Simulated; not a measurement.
Entries from a set of simulations; values are calculated unless marked as measured.

### Quasiparticle gap of ReSe2 (layers cut from the bulk crystal)

The cell holds 12 atoms: 8 Se and 4 Re. Cell: a = 6.517 Å, b = 6.706 Å, c = 30.800 Å, α = 90.0°, β = 90.0°, γ = 119.8°. It derives from ReSe2. Vacuum lies along c.

- method: DFT, PBEsol, plane waves, PAW; PAW set soft_1 (and 1 further level or step)
- program: unnamed code
- settings of one run: cutoff 420 eV, 4×4×1 k-mesh, smearing width 0.02 eV, PAW set soft 1
- cost: 2 runs, 16 min in all on 4 threads of Arm Neoverse V2, shared host (the runs of this entry)
- notes: The program’s warnings: xc potential rough in thin density. The structure was relaxed with PBEsol-D3(BJ). Limits: no spin polarisation; no spin-orbit coupling. The mesh in the plane is coarse for a sheet; gap and any exciton binding can still move on denser ones. The runs have no spin polarisation. For a closed low-spin shell that is the natural state; where a d or f shell is open it is a constraint, and the gap is then not the crystal’s own.
- PBEsol gap: 1.29 eV, indirect (only 23 meV under the direct gap)
- G0W0 gap on the mesh: 1.92 eV, from k = Γ to k = Γ
- G0W0 gap over the zone (rigid shift): 1.90 eV
- GW settings: 2×2×1 mesh, 938 empty bands, screening to 50 eV, PAW set soft_1 files
- known limits: not at the basis limit; coarse mesh for a sheet; no spin polarisation; d states lean on the start; no spin-orbit coupling

G0W0 changes the gap by +0.60 eV, from 1.32 eV to 1.92 eV on the mesh: the valence edge shifts by +0.16 eV and the conduction edge by +0.77 eV on the run's own scale; in a sheet such absolute shifts are far from their band limit. Z is 0.73 and 0.73 at the edges, as usual for well-defined quasiparticles.

[Runs of the session that timed out or met a known fault of the program may be left out.]

[Cells called generated may have been cut or substituted from an entry of the Crystallography Open Database or the Materials Project.]

[Hosts, paths, dates, database ids (printed as entryN), source tags and the programs' standing remarks are cut or masked in the printed files.]
